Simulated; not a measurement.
# GdSi2Ru2: which magnetic order is lowest

Wanted: the moments of GdSi2Ru2 and the energy of each order that was tried.

Calculated with an electronic-structure code; PBE with U = 6 eV on Gd f; plane-wave spin-polarised DFT, collinear, PAW, self-consistent single point; PAW set soft_1.

**What experiment says.**

For GdRu2Si2, ThCr2Si2-type tetragonal, forced ferromagnetic (single crystal, earlier work, 5 K), “Quantum oscillations in a centrosymmetric skyrmion-hosting magnet GdRu2Si2” (2023, arxiv:2212.12280) quotes earlier work: moment (saturation moment per Gd above 10 T) 7 μB [Rounded literature value from the introduction, equal to the free-ion Gd3+ moment; total …].

Report form: the programs' logs are mostly left out.

In doubt: couplings from runs with rigid moments are approximate, which bears on exchange couplings and what follows from them.

## Step 1: The starting structure

Symmetry: I4/mmm, No. 139, tetragonal system. Conventional cell: a = 4.176 Å, b = 4.176 Å, c = 9.607 Å, α = 90.00°, β = 90.00°, γ = 90.00°. Nearest to Gd lie 8 Ru at 3.18 Å and 10 Si at 3.22 to 3.52 Å. Nearest to Si lie 4 Ru at 2.37 Å and 1 Si at 2.57 Å and 5 Gd at 3.22 to 3.52 Å. Nearest to Ru lie 4 Si at 2.37 Å and 4 Ru at 2.95 Å and 4 Gd at 3.18 Å. Farther neighbours are not listed.

## Step 2: Start 1: ferro +

A self-consistent run from these starting moments shows which magnetic state they lead to.

All moments start parallel, the simplest order.

File input.yaml:

```yaml
crystal:
  lattice:
    - [-2.0880941803, 2.0880941803, 4.8035851162]
    - [2.0880941803, -2.0880941803, 4.8035851162]
    - [2.0880941803, 2.0880941803, -4.8035851162]
  atoms:
    - { symbol: Gd, position: [0.0, 0.0, 0.0], spin: 7.0 }
    - { symbol: Si, position: [0.36649989, 0.36649989, 0.0] }
    - { symbol: Si, position: [0.63350011, 0.63350011, 0.0] }
    - { symbol: Ru, position: [0.25, 0.75, 0.5] }
    - { symbol: Ru, position: [0.75, 0.25, 0.5] }
magnetization:
  spin_polarized: true
kpoints:
  mp_grid: { grid: [10, 10, 10] }
hamiltonian:
  xc: pbe
  hubbard:
    sites: [{ species: Gd, l: f, u_eff: 6.0 }]
    projectors: ortho-atomic
  pseudopotentials: { kind: paw, paw: { folder: soft_1 } }
scf:
  occupations: { method: fermi_dirac, width: 0.05 }
  lower_state_search: "off"
checkpoint:
  write: ground.run
  compress: false
  write_wavefunctions: false
  write_every: 100000
```

Command:

```
> dft run input.yaml --threads 4 --pin off --max-ram 8192MiB --backend cpu --events-out ev --progress --plain --runs-dir out
```

The job ended after 6.3 s (4 threads of AMD EPYC 9R14 (Zen 4), shared host; peak memory 0.9 GiB; 24 s of CPU time).

Site moment by atom:

| atom | site moment (μB) |
| --- | --- |
| Gd1 | 7.10 |
| Si2 | -0.01 |
| Si3 | -0.01 |
| Ru4 | -0.02 |
| Ru5 | -0.02 |

The run ends ferromagnetic, with moments up to 7.10 μB.

## Step 3: Start 2: antiferro q=(0,0,1/2) +−

Wavevectors q are in fractions of the reciprocal vectors of the first cell as typed.

Opposed moments come next; the k mesh has the same density, so that energies compare.

The cell is doubled to 10 atoms to hold this order.

input.yaml, the sections that differ from step 2:

```yaml
crystal:
  lattice:
    - [-2.0880941803, 2.0880941803, 4.8035851162]
    - [2.0880941803, -2.0880941803, 4.8035851162]
    - [4.1761883606, 4.1761883606, -9.6071702324]
  atoms:
    - { symbol: Gd, position: [0.0, 0.0, 0.0], spin: 7.0 }
    - { symbol: Gd, position: [0.0, 0.0, 0.5], spin: -7.0 }
    - { symbol: Si, position: [0.36649989, 0.36649989, 0.0] }
    - { symbol: Si, position: [0.36649989, 0.36649989, 0.5] }
    - { symbol: Si, position: [0.63350011, 0.63350011, 0.0] }
    - { symbol: Si, position: [0.63350011, 0.63350011, 0.5] }
    - { symbol: Ru, position: [0.25, 0.75, 0.25] }
    - { symbol: Ru, position: [0.25, 0.75, 0.75] }
    - { symbol: Ru, position: [0.75, 0.25, 0.25] }
    - { symbol: Ru, position: [0.75, 0.25, 0.75] }
kpoints:
  mp_grid: { grid: [10, 10, 5] }
output:
  write_density: true
  write_potential: true
  elf: true
  volumetric_format: npy
# magnetization, hamiltonian, scf, checkpoint: as in step 2
```

Wall time 17 s (4 threads); peak memory 2.1 GiB.

Site moment by atom:

| atom | site moment (μB) |
| --- | --- |
| Gd1 | 7.09 |
| Gd2 | -7.09 |
| Si3 | 0.00 |
| Si4 | 0.00 |
| Si5 | 0.00 |
| Si6 | 0.00 |
| Ru7 | 0.00 |
| Ru8 | 0.00 |
| Ru9 | 0.00 |
| Ru10 | 0.00 |

The run ends antiferromagnetic, with moments up to 7.09 μB, 1.08 meV an atom above the first run in free energy.

## Step 4: Order 3, typed as antiferro q=(1/2,1/2,1/2) +−

This order needs a doubled cell of 10 atoms.

This run holds the same structure in another cell (a 5.639 → 11.277 Å, b 5.639 → 9.607 Å, c 11.277 → 4.176 Å, α 136.5 → 90.0°, β 136.5 → 68.3°, γ 63.2 → 31.6°).

input.yaml, the sections that differ from step 3:

```yaml
crystal:
  lattice:
    - [-4.1761883606, 4.1761883606, 9.6071702324]
    - [0.0, 0.0, 9.6071702324]
    - [0.0, 4.1761883606, 0.0]
  atoms:
    - { symbol: Gd, position: [0.0, 0.0, 0.0], spin: 7.0 }
    - { symbol: Gd, position: [0.5, 0.0, 0.0], spin: -7.0 }
    - { symbol: Si, position: [0.0, 0.36649989, 0.0] }
    - { symbol: Si, position: [0.5, 0.36649989, 0.0] }
    - { symbol: Si, position: [0.0, 0.63350011, 0.0] }
    - { symbol: Si, position: [0.5, 0.63350011, 0.0] }
    - { symbol: Ru, position: [0.5, 0.75, 0.5] }
    - { symbol: Ru, position: [0.0, 0.75, 0.5] }
    - { symbol: Ru, position: [0.0, 0.25, 0.5] }
    - { symbol: Ru, position: [0.5, 0.25, 0.5] }
kpoints:
  mp_grid: { grid: [5, 10, 10] }
# magnetization, hamiltonian, scf, checkpoint: as in step 3
# output: removed
```

The job ended after 11 s (4 threads; peak memory 1.6 GiB).

Site moment by atom:

| atom | site moment (μB) |
| --- | --- |
| Gd1 | 7.07 |
| Gd2 | -7.07 |
| Si3 | 0.01 |
| Si4 | -0.01 |
| Si5 | 0.01 |
| Si6 | -0.01 |
| Ru7 | 0.00 |
| Ru8 | 0.00 |
| Ru9 | 0.00 |
| Ru10 | 0.00 |

The run ends antiferromagnetic, with moments up to 7.07 μB, 1.67 meV an atom above the first run in free energy.

## Step 5: Start 4: antiferro q=(0,1/2,0) +−

The cell is doubled to 10 atoms to hold this order.

This run holds the same structure in another cell (a 11.277 → 5.639 Å, b 9.607 → 11.277 Å, c 4.176 → 5.639 Å, α 90.0 → 136.5°, β 68.3 → 136.5°, γ 31.6 → 63.2°).

input.yaml, the sections that differ from step 4:

```yaml
crystal:
  lattice:
    - [-2.0880941803, 2.0880941803, 4.8035851162]
    - [4.1761883606, -4.1761883606, 9.6071702324]
    - [2.0880941803, 2.0880941803, -4.8035851162]
  atoms:
    - { symbol: Gd, position: [0.0, 0.0, 0.0], spin: 7.0 }
    - { symbol: Gd, position: [0.0, 0.5, 0.0], spin: -7.0 }
    - { symbol: Si, position: [0.36649989, 0.183249945, 0.0] }
    - { symbol: Si, position: [0.36649989, 0.683249945, 0.0] }
    - { symbol: Si, position: [0.63350011, 0.316750055, 0.0] }
    - { symbol: Si, position: [0.63350011, 0.816750055, 0.0] }
    - { symbol: Ru, position: [0.25, 0.375, 0.5] }
    - { symbol: Ru, position: [0.25, 0.875, 0.5] }
    - { symbol: Ru, position: [0.75, 0.125, 0.5] }
    - { symbol: Ru, position: [0.75, 0.625, 0.5] }
kpoints:
  mp_grid: { grid: [10, 5, 10] }
# magnetization, hamiltonian, scf, checkpoint: as in step 4
```

Wall time 22 s (4 threads); peak memory 2.9 GiB; 83 s of CPU time.

The run ends antiferromagnetic, with moments up to 7.09 μB, 0.813 meV an atom above the first run in free energy.

## Step 6: The states side by side

Lowest of the starts tried; no proof of the ground state. Ranking, by row:

| typed order | final state | order kept | energy over the lowest (meV an atom) | energy (meV a magnetic atom) | largest moment (μB) | net moment (μB a cell) | atoms |
| --- | --- | --- | --- | --- | --- | --- | --- |
| ferro + | ferromagnetic | yes | 0 | 0 | 7.105 | 7.201 | 5 |
| antiferro q=(0,1/2,0) +- | antiferromagnetic | yes | 0.813 | 4.067 | 7.09 | 0 | 10 |
| antiferro q=(0,0,1/2) +- | antiferromagnetic | yes | 1.077 | 5.385 | 7.085 | 0 | 10 |
| antiferro q=(1/2,1/2,1/2) +- | antiferromagnetic | yes | 1.67 | 8.35 | 7.075 | 0 | 10 |

## Step 7: Against a Heisenberg model

Couplings from a run on the lowest state (rigid moments), the nearest shells, then any above a tenth of the largest J:

| pair | distance (Å) | mean J (meV) | range within the shell (meV) |
| --- | --- | --- | --- |
| Gd–Gd | 4.18 | 0.109 | 0 |
| Gd–Gd | 5.64 | 0.502 | 0 |
| Gd–Gd | 5.91 | -0.0632 | 0 |
| Gd–Gd | 8.17 | 0.0271 | 0 |
| Gd–Gd | 8.35 | -0.00471 | 0 |
| Gd–Gd | 9.34 | -0.0120 | 0 |
| Gd–Gd | 9.61 | 0.0939 | 0 |
| Gd–Gd | 10.08 | -0.0123 | 0 |

With E = −Σ J e·e over ordered pairs, summed pair by pair out to 11.68 Å, the orders cost (meV a magnetic atom):

| typed order | self-consistent | from the couplings |
| --- | --- | --- |
| ferro + | 0.0 | 0.0 |
| antiferro q=(0,1/2,0) +- | 4.1 | 4.4 |
| antiferro q=(0,0,1/2) +- | 5.4 | 5.0 |
| antiferro q=(1/2,1/2,1/2) +- | 8.3 | 8.1 |

## Step 8: Outcome

```yaml
lowest_state_found: ferromagnetic (typed ferro +)
largest_site_moment_in_that_state: 7.10 μB
net_moment_a_cell_in_that_state: 7.2 μB
next_state: antiferromagnetic, 4.07 meV a magnetic atom higher
```

What this shows: Of the runs that finished, the ferromagnetic state from the start «ferro +» lies lowest, with moments up to 7.10 μB, 4.1 meV a magnetic atom below the next, an antiferromagnetic state. The moments on Gd change by no more than 1 % between the orders, so they keep their size. A coupling run on the lowest state with moments reads a negative rotation (-0.87 meV a cell at q = (0.08, -0.08, 0.08) of its cell, a point of a coarse mesh), so another order, collinear or not, may lie lower; for orders in the ranking the self-consistent energies outweigh this reading. The couplings rank the orders as the self-consistent runs do; the largest miss is 0.367 meV, on an order at 5.39 meV.

**Limits.** Only free energies at a smearing of 0.05 eV are compared; with states at the Fermi level the differences shift at zero width. Only 4 distinct end states were reached, which is no proof of the ground state: further patterns and wavevectors are not in the ranking. Computed site moments are spin alone, and a bulk measurement is set against the net moment of the parallel state; measured ones hold the orbital part as well. The cell is a computed entry of a database, at its computed volume; whether it is the phase that this substance takes at low temperature was not checked, so the results belong to this structure alone. The program's own search for lower states was off in the run that this rests on. The 4f shell is half filled, so it carries no orbital moment to first order.

Calculation against experiment:

| quantity | measured | PBE with U = 6 eV on Gd f |
| --- | --- | --- |
| moment (net of the parallel state, a Gd) (μB) | 7 | 7.20 (+2.9 %) |

Measured values from arxiv:2212.12280 (2023).

Verdict: The moment is off by +2.9 %. No cell relaxation is part of this session.

[Logs and program files are shortened in this print: banners, set-up blocks, solver, clock and traceback lines can be left out without a mark of their own.]

[Logs are printed without paths, hosts, clocks, repeated set-up lines and the standing remarks that a program may print on its own settings, such as how far it seeks lower states.]

[Hosts, paths, dates, database ids (printed as entryN), source tags and the programs' standing remarks are cut or masked in the printed files.]

[Where a cell is said to come from a database of computed structures, the database is the Materials Project.]
